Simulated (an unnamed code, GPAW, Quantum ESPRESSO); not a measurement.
# Monolayer T-CoS2: surface electronic structure, part 2 of 8

How far below the vacuum do the levels of monolayer T-CoS2 lie, and where along the normal do they sit?

unnamed code, Quantum ESPRESSO 7.5 and GPAW 26.7.0; DFT, LDA, plane-wave PAW, default files, scalar-relativistic (the session's first sound run).

So far. Step 2 (The crystal that the slab is cut from): The starting moments died away, so the state found is non-magnetic. At the Fermi level the DOS is 3.61 states/eV a cell, and on the broadened curves Co 3d holds 55 % of the total there.

**3. Relaxing the atoms**

System of this step: CoS2. The cell holds 3 atoms: 2 S and 1 Co. Cell: a = 3.210 Å, b = 3.210 Å, c = 17.539 Å, α = 90.0°, β = 90.0°, γ = 120.0°. It derives from CoS2. How the cell was made: sheets cut from a layered crystal; 1 sheet. Regions: L1, 1 atom (1 S); L2, 1 atom (1 Co); L3, 1 atom (1 S). Vacuum lies along c.

The cut or typed positions aren't at rest, and spectra shift with geometry, so the relaxation comes first. A dispersion term is on. Its parameters are those fitted for PBE, a rough choice beside LDA, which binds strongly by itself.

input.yaml reads:

```yaml
crystal:
  lattice:
    - [3.209726108, 0.0, 0.0]
    - [-1.604863054, 2.779704349, 0.0]
    - [0.0, 0.0, 17.5387351093]
  atoms:
    - { symbol: S, position: [0.0, 0.0, 0.572375091] }
    - { symbol: Co, position: [0.666666667, 0.333333333, 0.5], spin: 2.0 }
    - { symbol: S, position: [0.333333333, 0.666666667, 0.427624909] }
magnetization:
  spin_polarized: true
kpoints:
  mp_grid: { grid: [12, 12, 1] }
scf:
  occupations: { method: fermi_dirac, width: 0.05 }
  n_extra_bands: 8
hamiltonian:
  xc: lda
  pseudopotentials: { kind: paw }
  dispersion: d3bj
output:
  forces: true
  write_potential: true
  volumetric_format: []
relax:
  f_tol: 0.03
  max_steps: 45
  cell: { fix: [c, alpha, beta] }
```

Command:

```
$ dft run input.yaml --threads 4 --pin off --max-ram 12288MiB --backend cpu --events-out ev --progress --plain --runs-dir out
```

Numbers of over 12 decimals in the logs are rounded to 6 here.

The log of the run:

```text
Warning: the engine holds no damping parameters fitted to this dispersion correction and functional, so the run takes those fitted to pbe (hamiltonian.dispersion, under Limitations)
[...]
Crystal: 3 atoms, lattice volume = 156.482 Å³
Basis set: ecut = 420 eV, 3119 PW (Γ)
Bands: 23, of which v1, the nominal top of the filled ones, is band 15 counted from 1 (14 counted from 0)
Symmetry: 12 space group operations
[...]
k-points: 19 of 144
[...]
Starting moments: Σ|m| = 2 μB on 1 of 3 sites
[...]
SCF iter   1: F=—  HF=-6802.653771 eV  |F-HF|=—  |Δ(HF+E_count)|=         —  Δρ=3.80e-2 (↑3.80e-2 ↓1.42e-2)  dr2=1.91e0  dr2_m=4.05e-1  M=1.225 μB ∫|m|=1.585 μB  β_m=0.30  ethr=3.10e-3  ⟨swp⟩=10.0  Hψ=5926  notcnv=0  defer=6
[...]
spin=Collinear: LDOS preconditioning applied to the charge; magnetization (m = ρ↑ − ρ↓) channel mixes plain (no charge-response kernel on spin).
SCF iter   2: F=—  HF=-6802.679030 eV  |F-HF|=—  |Δ(HF+E_count)|=   2.53e-2  Δρ=3.08e-2 (↑3.08e-2 ↓1.02e-2)  dr2=8.48e-1  dr2_m=4.12e-1  M=1.106 μB ∫|m|=1.435 μB  β_m=0.65  ethr=3.10e-3  ⟨swp⟩=2.1  Hψ=1395  notcnv=0  defer=85
[...]
SCF iter  16: F=-6803.444566 eV  HF=-6803.444566 eV  |F-HF|=1.76e-10  |Δ(HF+E_count)|=   4.64e-9  Δρ=1.01e-7 (↑1.01e-7 ↓9.55e-8)  dr2=3.40e-11  dr2_m=1.60e-12  M=-0.000 μB ∫|m|=0.000 μB  ethr=1.08e-11  ⟨swp⟩=6.8  Hψ=5257  notcnv=0
[...]
SCF 1 converged in 16 iterations: F = -6803.444566 eV  dr2 = 3.40e-11
[...]
relax step   1: F+E_penalty+E_count = -6803.44456599 eV  Δ(F+E_penalty+E_count) = +0.000e0 eV  max|allowed force component| = 8.786e-1 eV/Å  Δτ_max = 0.0000 Å  P = -3.045 GPa  Ω = 156.482 Å³  fix = [c, alpha, beta]  reactions: c -2.289 GPa  (16 SCF iters, dr2 threshold 1.00e-7 eV, accepted)
Crystal: 3 atoms, lattice volume = 149.783 Å³
Basis set: ecut = 420 eV, 2891 PW (Γ)
[...]
Starting moments: Σ|m| = 2 μB on 1 of 3 sites; this step starts from the density that it was given
[...]
iter 1 solved again at ethr=6.18e-5 eV; its pass at ethr=3.10e-3 eV (dr2=1.79e-2 eV) is discarded
[...]
SCF iter  11: F=-6803.555480 eV  HF=-6803.555480 eV  |F-HF|=6.37e-10  |Δ(HF+E_count)|=   2.74e-9  Δρ=2.95e-7 (↑2.95e-7 ↓2.85e-7)  dr2=5.82e-10  dr2_m=6.91e-12  M=0.000 μB ∫|m|=0.000 μB  ethr=4.13e-12  ⟨swp⟩=6.0  Hψ=4478  notcnv=0
the starting moments were not kept: the SCF closed with an absolute magnetisation of 1.7e-5 μB, where they sum to 2 μB in size (1 site). That is at most 0.1 of that sum. Measured as dr2_m measures the in/out step, that magnetisation stands 3.8e-10 eV from none, at or under the dr2_threshold of 3.0e-7 eV: it is no larger than a step whose dr2_m would equal this threshold.
SCF 2 converged in 11 iterations: F = -6803.555480 eV  dr2 = 5.82e-10
relax step   2: F+E_penalty+E_count = -6803.55547992 eV  Δ(F+E_penalty+E_count) = -1.109e-1 eV  max|allowed force component| = 3.753e-1 eV/Å  Δτ_max = 0.0041 Å  P = -1.346 GPa  Ω = 149.783 Å³  energy of the carried Pulay correction = +9.707e-4 eV  fix = [c, alpha, beta]  reactions: c -1.016 GPa  (11 SCF iters, dr2 threshold 3.00e-7 eV, accepted)
Crystal: 3 atoms, lattice volume = 144.712 Å³
Basis set: ecut = 420 eV, 2831 PW (Γ)
[...]
SCF iter  11: F=-6803.577720 eV  HF=-6803.577720 eV  |F-HF|=4.66e-10  |Δ(HF+E_count)|=  1.17e-10  Δρ=3.91e-7 (↑3.91e-7 ↓3.09e-7)  dr2=5.06e-10  dr2_m=3.16e-12  M=-0.000 μB ∫|m|=0.000 μB  ethr=1.00e-12  ⟨swp⟩=5.7  Hψ=4405  notcnv=0
[...]
SCF 3 converged in 11 iterations: F = -6803.577720 eV  dr2 = 5.06e-10
relax step   3: F+E_penalty+E_count = -6803.57771980 eV  Δ(F+E_penalty+E_count) = -2.224e-2 eV  max|allowed force component| = 7.003e-2 eV/Å  Δτ_max = 0.0020 Å  P = +0.231 GPa  Ω = 144.712 Å³  energy of the carried Pulay correction = +1.734e-3 eV  fix = [c, alpha, beta]  reactions: c +0.198 GPa  (11 SCF iters, dr2 threshold 3.00e-7 eV, accepted)
[...]
relax step   4: F+E_penalty+E_count = -6803.57816244 eV  Δ(F+E_penalty+E_count) = -4.426e-4 eV  max|allowed force component| = 4.480e-3 eV/Å  Δτ_max = 0.0015 Å  P = -0.013 GPa  Ω = 145.314 Å³  energy of the carried Pulay correction = +1.642e-3 eV  fix = [c, alpha, beta]  reactions: c -0.010 GPa  (9 SCF iters, dr2 threshold 3.00e-7 eV, accepted)
[...]
SCF iter  11: F=-6803.577135 eV  HF=-6803.577135 eV  |F-HF|=2.82e-11  |Δ(HF+E_count)|=  1.00e-11  Δρ=2.04e-8 (↑2.04e-8 ↓1.70e-8)  dr2=1.71e-12  dr2_m=4.65e-15  M=0.000 μB ∫|m|=0.000 μB  ethr=1.00e-12  ⟨swp⟩=6.4  Hψ=4480  notcnv=0
[...]
SCF 5 converged in 11 iterations: F = -6803.577135 eV  dr2 = 1.71e-12
relax step   5: F+E_penalty+E_count = -6803.57713494 eV  Δ(F+E_penalty+E_count) = +1.028e-3 eV  max|allowed force component| = 4.226e-3 eV/Å  Δτ_max = 0.0000 Å  P = -0.024 GPa  Ω = 145.314 Å³  fix = [c, alpha, beta]  reactions: c -0.018 GPa  stress off target by 2.74e-2 GPa on what of the cell is left free  SCF on the basis re-selected at this cell (its energy is not comparable with the rows above)  (11 SCF iters)
basis re-selected at this cell: Δ(F+E_penalty+E_count) = +1.028e-3 eV, ΔP = -0.012 GPa vs the last step (what re-selecting the basis moved, of the pressure what is left beyond the Pulay correction that the steps carried, after the strain that the cell walked since its last selection, with what the two solves' SCF thresholds leave and, on support functions, any second-order correction that the steps lacked; it is no m [...]
WARN: The output density's exchange-correlation potential varies sharply where the density is thin. Do not read a vacuum level from v_tot or v_xc, or from such a field of the output density. On a cell that repeats whose density bears no net charge and no dipole along the vacuum's axis use v_es (v_loc + v_h of the components); under efield.dipole_correction with no amplitude use v_es + v_field, which holds any externa [...]
SCF converged after 11 iterations
Magnetization: 0.0000 μB (14.5000 up, 14.5000 down)
Absolute magnetization: 0.0000 μB (∫|ρ↑−ρ↓|, with the PAW one-centre terms)
[...]
Per-site moments (μB) at R_I (Å): [(1.6887884217585167e-8, 0.902676), (1.692790220040433e-7, 0.902676), (1.6887884254013367e-8, 0.902676)]
Free energy (F): -6803.577135 eV
[...]
Internal energy: -6803.553034 eV  (E = F + TS)
E sigma→0 (E₀):  -6803.565085 eV
Entropy (-TS):   -0.024101 eV (-8.034 meV/atom)
Fermi energy:    -1.044646 eV
[...]
--- Forces (eV/Å), atoms counted from 1 ---
  atom   1  S      0.00000000     0.00000000    -0.00422576
  atom   2  Co    -0.00000000    -0.00000000     0.00000000
  atom   3  S      0.00000000    -0.00000000     0.00422576
  max |Σ_I F_I| component: 2.31e-18 eV/Å
--- Stress (GPa, compression-positive) ---
       -0.027397      -0.000000       0.000000
       -0.000000      -0.027397      -0.000000
       -0.000000      -0.000000      -0.018236
  P = ⅓ Tr σ = -0.0243 GPa (-0.243 kbar)
--- Band table (eV; the first three rows and the last of 38) ---
  k-point 0 ↑: bands = [... 11 lower, -2.5430, -1.8603, -0.3433, -0.3433, 2.0044, 2.0044, 4.2537, 4.5450, ... 4 higher]
  k-point 1 ↑: bands = [... 11 lower, -2.3378, -1.9666, -0.5965, -0.3569, 1.5097, 1.8765, 4.4019, 4.6836, ... 4 higher]
  k-point 2 ↑: bands = [... 11 lower, -2.2242, -1.9821, -0.9354, -0.4827, 0.6451, 1.6439, 4.8131, 5.0600, ... 4 higher]
  k-point 18 ↓: bands = [... 11 lower, -4.0860, -2.1652, -1.4171, -1.4171, 0.4153, 0.4153, 5.8645, 7.4368, ... 4 higher]
--- Relaxed structure (4 steps of the walk, 4 accepted, 1 SCFs on fresh bases) ---
  F+E_penalty+E_count = -6803.57713494 eV   max|allowed force component| = 4.226e-3 eV/Å   (the final SCF, on the basis selected at the relaxed cell)
  cell:  # Å, volume = 145.3142 Å³
    - [3.093069, 0.0, 0]
    - [-1.546535, 2.678677, 0]
    - [0, 0, 17.5387351093]
  atoms:
    - { symbol: S, position: [0, 0, 0.572113] }
    - { symbol: Co, position: [0.666667, 0.333333, 0.500000] }
    - { symbol: S, position: [0.333333, 0.666667, 0.427887] }
```

It took 11 s on 4 threads of Intel Xeon Platinum 8375C at 2.90GHz (Ice Lake), shared host; peak memory 0.56 GiB.

Step by step:

```csv
step,energy less that of the first step (eV),largest force component (eV/Å),pressure (GPa),volume (Å³)
1,0.0000,0.8786,-3.05,156.48
2,-0.1109,0.3753,-1.35,149.78
3,-0.1332,0.0700,0.23,144.71
4,-0.1336,0.0045,-0.01,145.31
5*,-0.1326,0.0042,-0.02,145.31
```

Relaxation steps marked * repeat the geometry before them on a plane-wave basis chosen anew for their cell, so energy and pressure can jump there.

The run keeps the 12 symmetry operations that it works with, so distortions that break them were not tested.

```csv
cell as run,before,after,change
a (Å),3.210,3.093,-3.6 %
b (Å),3.210,3.093,-3.6 %
```

The relaxed structure:

```xyz
3
Lattice="3.0931 0.0000 0.0000 -1.5465 2.6787 0.0000 0.0000 0.0000 17.5387" Properties=species:S:1:pos:R:3
S     0.0000    0.0000   10.0341
Co    1.5465    0.8929    8.7694
S     0.0000    1.7858    7.5046
```

Numbers from this step:

| Property | Result |
| --- | --- |
| free energy | -6803.5771 eV |
| energy at zero smearing | -6803.5651 eV |
| smearing term TS | 0.02410 eV |
| Fermi energy | -1.045 eV |
| pressure | -0.02434 GPa |
| work function, upper face | 5.982 eV |
| work function, lower face | 5.982 eV |

The relaxation ends with a largest force component of 0.0042 eV/Å. The starting moments have collapsed: the run ends non-magnetic.

**4. Bands by layer**

The main run: bands along the zone's path, the projected DOS and the planar potential.

input.yaml reads:

```yaml
crystal:
  lattice:
    - [3.0930692243, 0.0, 0.0]
    - [-1.5465346122, 2.6786765239, 0.0]
    - [0.0, 0.0, 17.5387351093]
  atoms:
    - { symbol: S, position: [0.0, 0.0, 0.5721131444] }
    - { symbol: Co, position: [0.6666666667, 0.3333333333, 0.5], spin: 2.0 }
    - { symbol: S, position: [0.3333333333, 0.6666666667, 0.4278868556] }
magnetization:
  spin_polarized: true
kpoints:
  mp_grid: { grid: [18, 18, 1] }
scf:
  occupations: { method: fermi_dirac, width: 0.05 }
  n_extra_bands: 8
hamiltonian:
  xc: lda
  pseudopotentials: { kind: paw }
output:
  forces: true
  write_potential: true
  volumetric_format: []
  efg: { contact_densities: true }
  dos:
    projected: true
    de: 0.05
    e_range: [-30, 12]
    method: { smearing: { sigma: 0.15, scheme: gaussian } }
  eigenstates:
    kpoints:
      - [0.33333333, 0.33333333, 0.0]
      - [0.31666667, 0.31666667, 0.0]
      - [0.3, 0.3, 0.0]
      - [0.28333333, 0.28333333, 0.0]
      - [0.26666667, 0.26666667, 0.0]
      - [0.25, 0.25, 0.0]
      # [... 40 more points ...]
      - [0.36666667, 0.26666667, 0.0]
      - [0.35, 0.3, 0.0]
    e_range: [-8.0, 4.0]
    unfold:
      supercell_matrix: [[1, 0, 0], [0, 1, 0], [0, 0, 1]]
      layers:
        axis: 3
        edges: [0.19982, 0.399379, 0.46579, 0.53421, 0.600621, 0.80018]
```

The log of the run:

```text
[...]
Crystal: 3 atoms, lattice volume = 145.314 Å³
Basis set: ecut = 420 eV, 2831 PW (Γ)
Bands: 23, of which v1, the nominal top of the filled ones, is band 15 counted from 1 (14 counted from 0)
Symmetry: 12 space group operations
[...]
k-points: 37 of 324
[...]
Starting moments: Σ|m| = 2 μB on 1 of 3 sites
[...]
SCF iter   1: F=—  HF=-6802.484402 eV  |F-HF|=—  |Δ(HF+E_count)|=         —  Δρ=6.54e-2 (↑6.54e-2 ↓2.63e-2)  dr2=2.13e0  dr2_m=2.41e0  M=0.948 μB ∫|m|=0.965 μB  β_m=0.30  ethr=3.10e-3  ⟨swp⟩=10.5  Hψ=11847  notcnv=0  defer=20
[...]
SCF iter  12: F=-6802.798817 eV  HF=-6802.798817 eV  |F-HF|=9.30e-10  |Δ(HF+E_count)|=   1.78e-9  Δρ=5.12e-7 (↑4.71e-7 ↓5.12e-7)  dr2=9.72e-10  dr2_m=4.37e-12  M=0.000 μB ∫|m|=0.000 μB  ethr=1.00e-12  ⟨swp⟩=14.9  Hψ=12736  notcnv=0
SCF 1 converged in 12 iterations: F = -6802.798817 eV  dr2 = 9.72e-10
[...]
NSCF: frozen V_eff on 48 k-points
SCF converged after 12 iterations
Magnetization: 0.0000 μB (14.5000 up, 14.5000 down)
Absolute magnetization: 0.0000 μB (∫|ρ↑−ρ↓|, with the PAW one-centre terms)
[...]
Per-site moments (μB) at R_I (Å): [(8.776301727259496e-7, 0.902676), (4.013677324162478e-6, 0.902676), (8.776301726492674e-7, 0.902676)]
Free energy (F): -6802.798817 eV
[...]
Internal energy: -6802.775126 eV  (E = F + TS)
E sigma→0 (E₀):  -6802.786972 eV
Entropy (-TS):   -0.023691 eV (-7.897 meV/atom)
Fermi energy:    -1.041388 eV
[...]
--- Forces (eV/Å), atoms counted from 1 ---
  atom   1  S     -0.00000000     0.00000000     0.08285054
  atom   2  Co     0.00000000    -0.00000000     0.00000000
  atom   3  S      0.00000000    -0.00000000    -0.08285054
  max |Σ_I F_I| component: 4.63e-18 eV/Å
[...]
atom   1  S  V_zz =    -9.111344   η = 0.0000   by run symmetry: allowed
[...]
atom   2  Co V_zz =    +0.040448   η = 0.0000   by run symmetry: allowed
[...]
atom   3  S  V_zz =    -9.111344   η = 0.0000   by run symmetry: allowed
[...]
--- Band table (eV; the first three rows and the last of 74) ---
  k-point 0 ↑: bands = [... 11 lower, -2.5439, -1.8599, -0.3446, -0.3446, 2.0032, 2.0032, 4.2538, 4.5449, ... 4 higher]
  k-point 1 ↑: bands = [... 11 lower, -2.4451, -1.9074, -0.4712, -0.3484, 1.7633, 1.9423, 4.3206, 4.6080, ... 4 higher]
  k-point 2 ↑: bands = [... 11 lower, -2.2169, -2.0420, -0.7284, -0.3804, 1.2133, 1.7965, 4.5128, 4.7856, ... 4 higher]
  k-point 36 ↓: bands = [... 11 lower, -4.0869, -2.1647, -1.4180, -1.4180, 0.4147, 0.4147, 5.8637, 7.4361, ... 4 higher]
```

Elapsed: 6.9 s, on 4 threads; peak memory 0.65 GiB.

This step gave:

| Quantity | Value |
| --- | --- |
| free energy | -6802.7988 eV |
| energy at zero smearing | -6802.7870 eV |
| smearing term TS | 0.02369 eV |
| Fermi energy | -1.041 eV |
| share of occupied states in no projected shell | 0.0125 of the occupied states in the window |
| DOS at the Fermi level | 2.887 states/eV/cell |
| work function, upper face | 5.979 eV |
| work function, lower face | 5.979 eV |

A(k,E), total, spin up over k along the path and E. Zero: Fermi level.

Values in eV⁻¹, 12 rows by 16 columns, each cell a mean:
```
1.6 1.2 1.2 0.8 0.1 0.2 0.4 0.3 0.4 1.3 0.3 0.0 0.0 0.1 1.1 1.5
0.1 0.2 0.4 1.1 2.0 2.3 2.2 2.3 2.2 1.5 0.3 0.1 0.1 0.1 0.1 0.1
2.5 2.3 2.2 1.6 0.7 0.2 0.4 0.3 0.3 1.2 2.2 2.2 1.2 1.6 2.4 2.5
1.3 1.4 1.5 2.3 2.3 2.4 2.0 2.3 2.4 2.3 1.4 1.2 1.9 2.1 1.3 1.4
0.1 0.3 1.1 0.1 0.6 2.4 2.7 2.5 1.7 1.3 2.3 2.8 2.7 1.0 0.1 0.1
1.8 1.0 0.1 0.9 1.8 0.1 0.1 0.1 0.8 0.3 0.1 0.3 0.4 1.7 1.9 1.8
1.9 2.3 2.3 1.7 0.7 0.5 0.5 0.4 0.9 1.7 1.0 1.6 2.1 1.6 1.5 1.8
0.2 0.8 1.4 1.6 1.0 1.9 2.2 2.2 1.3 0.6 1.6 0.9 0.5 0.9 1.3 0.2
0.8 0.7 1.1 2.0 1.9 0.2 0.1 0.1 1.0 2.3 1.2 0.9 0.3 0.3 0.7 0.9
3.0 2.4 1.5 0.2 0.3 1.2 1.3 1.2 0.7 0.1 1.1 0.5 1.1 1.2 1.2 2.7
0.1 0.1 0.0 0.0 0.0 0.0 0.0 0.0 0.0 0.0 0.1 1.0 0.8 1.0 1.1 0.1
0.0 0.0 0.0 0.0 0.0 0.0 0.0 0.0 0.0 0.0 0.0 0.1 0.5 0.2 0.0 0.0
```
Columns: k along the path (Å⁻¹) from 0 to 3.20; rows upwards: E (eV) from -7.7 to 1.50.

A(k,E), total, spin dn over k along the path and E. Zero: Fermi level.

Ten even steps from '0' (0.0 eV⁻¹) to '9' (5.7 eV⁻¹), each cell a mean:
```
530002300000000013300000002335
013331000011221000000000000000
000000002456566443000000000000
000133565210000234420000000000
764324200000000000246432233667
015630023223332132000344444210
331024643552114644421001333333
000013000028983101243456100000
000120000651114533346532400000
002200014100000110000122353100
551000241000000020000000013455
223213420000000002000000000222
333563112223432334433677663333
000233320144344200233100013100
002102302300000220230000000200
021012262000000016312000000020
631354202310001331211333333346
556410000023332000021000000025
000000000000000000002100000220
000000000000000000000120133000
000000000000000000000013200000
000000000000000000000000000000
```
Columns: k along the path (Å⁻¹) from 0 to 3.20; rows upwards: E (eV) from -7.7 to 1.50.

A(k,E), top over k along the path and E. Zero: Fermi level.

Values in eV⁻¹, 12 rows by 16 columns, each cell a mean:
```
0.27 0.20 0.17 0.11 0.01 0.02 0.05 0.03 0.05 0.21 0.05 0.01 0.01 0.01 0.16 0.25
0.01 0.02 0.05 0.13 0.21 0.25 0.24 0.25 0.23 0.13 0.02 0.01 0.00 0.01 0.01 0.01
0.19 0.18 0.18 0.17 0.13 0.04 0.06 0.04 0.06 0.14 0.16 0.09 0.03 0.06 0.17 0.19
0.02 0.06 0.14 0.42 0.54 0.66 0.55 0.65 0.64 0.55 0.28 0.12 0.09 0.11 0.05 0.01
0.01 0.06 0.28 0.02 0.03 0.07 0.15 0.08 0.05 0.06 0.30 0.49 0.51 0.21 0.02 0.01
0.46 0.26 0.02 0.06 0.09 0.01 0.01 0.01 0.04 0.02 0.01 0.07 0.15 0.41 0.51 0.47
0.37 0.46 0.29 0.12 0.03 0.01 0.01 0.01 0.02 0.09 0.04 0.17 0.25 0.20 0.24 0.34
0.03 0.08 0.25 0.22 0.05 0.07 0.04 0.06 0.06 0.06 0.31 0.17 0.04 0.09 0.14 0.03
0.08 0.07 0.12 0.34 0.39 0.04 0.01 0.02 0.21 0.46 0.20 0.14 0.04 0.04 0.07 0.08
0.27 0.23 0.15 0.02 0.08 0.39 0.41 0.39 0.23 0.02 0.11 0.07 0.18 0.17 0.14 0.25
0.01 0.01 0.00 0.00 0.00 0.01 0.01 0.01 0.01 0.00 0.01 0.10 0.08 0.10 0.10 0.01
0.00 0.00 0.00 0.00 0.00 0.00 0.00 0.00 0.00 0.00 0.00 0.01 0.05 0.02 0.00 0.00
```
Columns: k along the path (Å⁻¹) from 0 to 3.20; rows upwards: E (eV) from -7.7 to 1.50.

A(k,E), middle over k along the path and E. Zero: Fermi level.

Ten even steps from '_' (0.0 eV⁻¹) to '@' (7.4 eV⁻¹), each cell a mean:
```
==::______..::__________________..----______________..::::==
____::::::..________________________________________________
________________..::....__......::..________________________
______..::--==++--..__________..::--==::____________________
@@##==----==--______________________::==##++==::--====##%%@@
..::**%%==______......::--::::..__________--******++++--....
++==::__::==++==----::..____::------::....__....--------==++
__________..________::%%@@%%--..__..::--::--====..__________
________..________****::..::++++--------==--......__________
____....______..==..__________....__________..__..::..______
----..______::--..______________..__________________..::----
....::....::::..__________________..__________________......
____..----::....::::::--==--::::------::--++++++++==::..____
______..::::::..__..====--====..____....::..______..::______
__________..::__::::__________::::__....______________..____
__________....==::______________..==::__________________..__
::..__..::::..__..::..________::..__....__..______......::::
::::::..____________..::::::..________..__________________..
______________________________________________________..____
__________________________________________________....______
______________________________________________..____________
____________________________________________________________
```
Columns: k along the path (Å⁻¹) from 0 to 3.20; rows upwards: E (eV) from -7.7 to 1.50.

[end of part 2 of 8]

[Logs are printed without paths, hosts, clocks, repeated set-up lines and the standing remarks that a program may print on its own settings, such as how far it seeks lower states.]

[Hosts, paths, dates, database ids (printed as entryN), source tags and the programs' standing remarks are cut or masked in the printed files.]

[Maps of the electrostatic potential energy from the unnamed code leave out the sawtooth potential of an applied field or a dipole correction, so their vacuum need not be flat; work functions include it.]
